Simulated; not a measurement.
# RbScS2: convergence and level of theory in optics, part 2 of 2

Aim: to see which settings the spectrum of RbScS2 depends on, and what each costs.

DFT, PBE, plane-wave PAW, default files, scalar-relativistic, independent-particle optical response without local fields.

So far, electronic dielectric constant ε∞, mean over x, y and z (by symmetry where fewer were run): step 2 (spectrum, PBE, no local fields) 6.38; step 5 (static response with local fields, r2SCAN) 5.14.

### Step 7. Hybrid HSE06

With a share of exact exchange the empty bands move up; the electron-hole attraction is still left out at this level.

This step: DFT, HSE06, plane-wave PAW, default files, scalar-relativistic, independent-particle optical response without local fields.

input.yaml

```yaml
crystal:
  lattice:
    - [1.91495, 1.105596898, 7.552]
    - [-1.91495, 1.105596898, 7.552]
    - [0.0, -2.211193796, 7.552]
  atoms:
    - { symbol: Rb, position: [0.0, 0.0, 0.0] }
    - { symbol: Sc, position: [0.5, 0.5, 0.5] }
    - { symbol: S, position: [0.77189, 0.77189, 0.77189] }
    - { symbol: S, position: [0.22811, 0.22811, 0.22811] }
kpoints:
  mp_grid: { grid: [4, 4, 4] }
scf:
  occupations: { method: fixed }
  n_extra_bands: 16
hamiltonian:
  xc: hse06
  pseudopotentials: { kind: paw }
output:
  optics:
    e_range: [0, 12]
    de: 0.05
    sigma: 0.2
    nscf_kmesh: { grid: [6, 6, 6] }
    bands: scf
```

Command:

```bash
$ dft run input.yaml --threads 4 --pin off --max-ram 8192MiB --backend cpu --events-out ev --progress --plain --runs-dir out
```

Numbers of over 12 decimals in the logs are rounded to 6 here.

Log:

```text
basis.fft_grid_basis auto: the FFT boxes are laid along the combinations [[1, 0, -1], [0, 1, -1], [0, 0, 1]] of the cell's own vectors, 3.830, 3.830 and 7.869 Å long. The dense box has 27×27×54 points. Along the cell's own vectors, as sized, it would have 54×54×54, 4.00 times as many. Of the 12 symmetry operations that the crystal satisfies within crystal.symmetry.tolerance (time reversal apart; of a slab, those that [...]
scf.n_extra_bands = 16 over 16 filled bands (N_el = 32.0): the run solves 32 bands
Engine: dft, aarch64-unknown-linux-gnu
Pseudopotentials: kind: paw
Pseudopotential: Rb, paw, valence charge 9, recommended cutoff 420 eV (normal), Rb.paw
Pseudopotential: Sc, paw, valence charge 11, recommended cutoff 420 eV (normal), Sc.paw
Pseudopotential: S, paw, valence charge 6, recommended cutoff 420 eV (normal), S.paw
Functional definition: HSE06
  parameter a = 0.25
  parameter omega = 0.11/bohr
  exchange = pbe_x - a*pbe_x_sr(omega) + a*exact_x_sr(omega)
  correlation = pbe_c
davidson cushion auto → on  (no smearing: the cushion is to keep the highest requested band from converging to the state above it; pin scf.eigensolver.cushion to override)
Crystal: 4 atoms, lattice volume = 95.933 Å³
Basis set: ecut = 420 eV, 1885 PW (Γ), FFT grids on a1−a3, a2−a3, a3
Bands: 32, of which v1, the nominal top of the filled ones, is band 16 counted from 1 (15 counted from 0)
Symmetry: 12 space group operations
Space group: R-3m (ITA 166), of the structure as read, at distance tolerance 4.6e-5 Å
k-points: 13 of 64
Non-local potential: Rb, projectors of the file, l = 0: 3, l = 1: 2, l = 2: 2
Non-local potential: Sc, projectors of the file, l = 0: 3, l = 1: 2, l = 2: 3, l = 3: 1
Non-local potential: S, projectors of the file, l = 0: 2, l = 1: 2, l = 2: 2
PAW form: soft (Blöchl's): semilocal exchange-correlation on the pseudo side does not see the compensation charge
PAW frozen core: Rb, regenerated for the run's functional, and the local potential with it (the file was generated under x = pbe(κ = 0.804, μ = 0.219515), c = pbe(β = 0.066725))
PAW frozen core: Sc, regenerated for the run's functional, and the local potential with it (the file was generated under x = pbe(κ = 0.804, μ = 0.219515), c = pbe(β = 0.066725))
PAW frozen core: S, regenerated for the run's functional, and the local potential with it (the file was generated under x = pbe(κ = 0.804, μ = 0.219515), c = pbe(β = 0.066725))
PAW one-centre angular grid: Rb, 110 points (default); XC on 64 Gauss nodes
PAW one-centre angular grid: Sc, 590 points (default); XC on 64 Gauss nodes
PAW one-centre angular grid: S, 110 points (default); XC on 64 Gauss nodes
Initial density: superposition of atomic densities (neutral atoms: chi_scale 0, normalization atom), corrected by the library's trained network
Initial wavefunctions: pseudopotential atomic-orbital guess
[...]
preconditioner: auto → none  [insulator: Δε(μ)=2.978 eV  Ē_g=14.679 eV  n_scr=22 (ndim 8)  ℏωp=17.8 eV  f_vac=0.014]
SCF iter   2: F=—  HF=-7218.437543 eV  |F-HF|=—  |Δ(HF+E_count)|=   3.38e-2  Δρ=6.09e-3  dr2=1.16e-1  ethr=6.98e-6  ⟨swp⟩=5.1  Hψ=1743  notcnv=0
SCF iter   3: F=—  HF=-7218.414215 eV  |F-HF|=—  |Δ(HF+E_count)|=   2.33e-2  Δρ=1.53e-3  dr2=4.70e-3  ethr=6.98e-6  ⟨swp⟩=4.8  Hψ=1554  notcnv=0
SCF iter   4: F=—  HF=-7218.425690 eV  |F-HF|=—  |Δ(HF+E_count)|=   1.15e-2  Δρ=1.15e-3  dr2=2.00e-3  ethr=6.98e-6  ⟨swp⟩=3.0  Hψ=1147  notcnv=0
iter 5 solved again at ethr=2.55e-7 eV; its pass at ethr=5.88e-6 eV (dr2=8.16e-5 eV) is discarded
SCF iter   5: F=—  HF=-7218.425107 eV  |F-HF|=—  |Δ(HF+E_count)|=   5.83e-4  Δρ=3.85e-4  dr2=1.00e-4  ethr=2.55e-7  ⟨swp⟩=2.9  Hψ=1975  notcnv=0
SCF iter   6: F=—  HF=-7218.425218 eV  |F-HF|=—  |Δ(HF+E_count)|=   1.11e-4  Δρ=9.39e-5  dr2=1.55e-5  ethr=2.54e-7  ⟨swp⟩=3.5  Hψ=1047  notcnv=0
[...]
SCF 2 stopped early in 7 iterations: F = -7218.425215 eV  dr2 = 2.63e-6
hybrid outer 1: dexx = +1.274e-2 eV, tail = 1.91e-5 eV
Exchange kernel: α = 0.2500, screened, ω = 0.2079 Å⁻¹, Wigner–Seitz truncation, v(0) = 1031.9564 eV·Å³, q-mesh 4×4×4, nearest image of the exchange supercell L = 15.32 Å, pair-density grid 24×24×54, without the augmentation charges, whose exchange is taken in its separable form by FFT convolution over the k-point mesh (the finest that the files' search goes to), smooth part of the exact exchange by density-matrix convolution
Frozen-core exchange: fock
[...]
preconditioner: auto → none  [insulator: Δε(μ)=2.765 eV  Ē_g=14.532 eV  n_scr=22 (ndim 8)  ℏωp=17.8 eV  f_vac=0.017]
[...]
SCF iter   3: F=—  HF=-7218.425016 eV  |F-HF|=—  |Δ(HF+E_count)|=   4.88e-7  Δρ=3.58e-6  dr2=1.58e-8  ethr=2.77e-10  ⟨swp⟩=4.3  Hψ=1100  notcnv=0  defer=7
iter 4 solved again at ethr=1.00e-12 eV; its pass at ethr=4.12e-11 eV (dr2=8.58e-11 eV) is discarded
SCF iter   4: F=—  HF=-7218.425016 eV  |F-HF|=—  |Δ(HF+E_count)|=   3.77e-9  Δρ=4.58e-7  dr2=4.07e-10  ethr=1.00e-12  ⟨swp⟩=3.0  Hψ=2114  notcnv=0
SCF iter   5: F=—  HF=-7218.425016 eV  |F-HF|=—  |Δ(HF+E_count)|=   5.17e-9  Δρ=2.72e-7  dr2=6.71e-11  ethr=1.09e-12 (applied; sched 1.00e-12)  ⟨swp⟩=5.9  Hψ=1290  notcnv=0
SCF iter   6: F=—  HF=-7218.425016 eV  |F-HF|=—  |Δ(HF+E_count)|=  2.82e-11  Δρ=3.80e-8  dr2=2.51e-11  ethr=1.00e-12  ⟨swp⟩=2.0  Hψ=923  notcnv=0
SCF iter   7: F=-7218.425016 eV  HF=-7218.425016 eV  |F-HF|=1.82e-12  |Δ(HF+E_count)|=  1.67e-10  Δρ=4.48e-8  dr2=2.45e-12  ethr=1.00e-12  ⟨swp⟩=5.8  Hψ=1026  notcnv=0
SCF 3 converged in 7 iterations: F = -7218.425016 eV  dr2 = 2.45e-12
hybrid outer 2: dexx = +3.193e-7 eV, tail = 6.65e-9 eV, Δε = 1.64e-3 eV (about 3.08e-5 eV left of the loop's levels)
Exchange kernel: α = 0.2500, screened, ω = 0.2079 Å⁻¹, Wigner–Seitz truncation, v(0) = 1031.9564 eV·Å³, q-mesh 4×4×4, nearest image of the exchange supercell L = 15.32 Å, pair-density grid 24×24×54, without the augmentation charges, whose exchange is taken in its separable form by FFT convolution over the k-point mesh (the finest that the files' search goes to), smooth part of the exact exchange by density-matrix convolution
Frozen-core exchange: fock
[...]
SCF 4 converged in 3 iterations: F = -7218.425016 eV  dr2 = 4.81e-12
hybrid outer 3: dexx = +2.742e-10 eV, tail = 1.41e-11 eV, Δε = 5.31e-5 eV (about 2.82e-6 eV left of the loop's levels)
NSCF: frozen V_eff on 32 k-points
```

Elapsed: 26 min, on 4 threads of Arm Neoverse V1, shared host; peak memory 1.7 GiB.

The run was cut off at the time limit after its SCF cycle had converged; no result of it is taken.

### Step 8. Runs side by side

Missteps, static runs and runs along another axis are left out of this table.

Times are for 4 threads of Arm Neoverse V1, shared host. The series side by side:

| no. | run | electronic dielectric constant ε∞, mean over x, y and z (by symmetry where fewer were run) | absorption onset, first axis (α over 10⁴ cm⁻¹, or the direct gap if that lies higher) (eV) | main peak of Im epsilon, first axis (eV) | time | memory (GiB) |
| --- | --- | --- | --- | --- | --- | --- |
| 1 | spectrum | 6.375 | 2.483 | 2.936 | 65 s | 1.4 |
| 2 | functional LDA | 6.798 | 2.332 | 2.772 | 70 s | 1.3 |
| 3 | functional r2SCAN | 5.627 | 2.869 | 3.336 | 96 s | 1.7 |
| 4 | spin-orbit coupling | 6.377 | 2.448 | 2.941 | 16 min | 3.9 |

### Step 9. Results

```yaml
electronic_dielectric_constant_eps_infinity_mean_over_x_y_and_z_by_symmetry_where_fewer_were_run_independent_particles: 6.38
absorption_onset_first_axis_alpha_over_1e4_cm_minus1_or_the_direct_gap_if_that_lies_higher: 2.48 eV
main_peak_of_im_epsilon_first_axis: 2.94 eV
photocurrent_from_vertical_transitions_in_a_film_500_nm_thick_on_a_perfect_mirror_two_passes_am1p5g_no_front_reflection_all_carriers_collected: 6.41 mA/cm²
electronic_dielectric_constant_eps_infinity_mean_over_x_y_and_z_by_symmetry_where_fewer_were_run_static_response_with_local_fields_r2scan: 5.14
```

**Reading.** ε∞ moves most in “functional r2SCAN” (-12 %) and “functional LDA” (+7 %). It changes by under 1 % in “spin-orbit coupling”. Lines 0.15 eV wide carry a tail of absorption under the direct gap, past the threshold already at 2.36 eV. Across the runs of step 8 the electronic dielectric constant ε∞, mean over x, y and z (by symmetry where fewer were run) runs from 5.63 (functional r2SCAN) to 6.80 (functional LDA), while the wall time spans a factor of 15. In the base spectrum excitons and phonon-assisted transitions are missing, and so are local fields; PBE gaps are as a rule too small, which pulls the onset down and ε∞ up. In the base run ε includes the program's bounded estimate of what the bands above those summed add. Besides steps told in other documents, this task had 1 step that ran out of time; those not told in a step above aren't shown.

[Logs are printed without paths, hosts, clocks, repeated set-up lines and the standing remarks that a program may print on its own settings, such as how far it seeks lower states.]

[Hosts, paths, dates, database ids (printed as entryN), source tags and the programs' standing remarks are cut or masked in the printed files.]
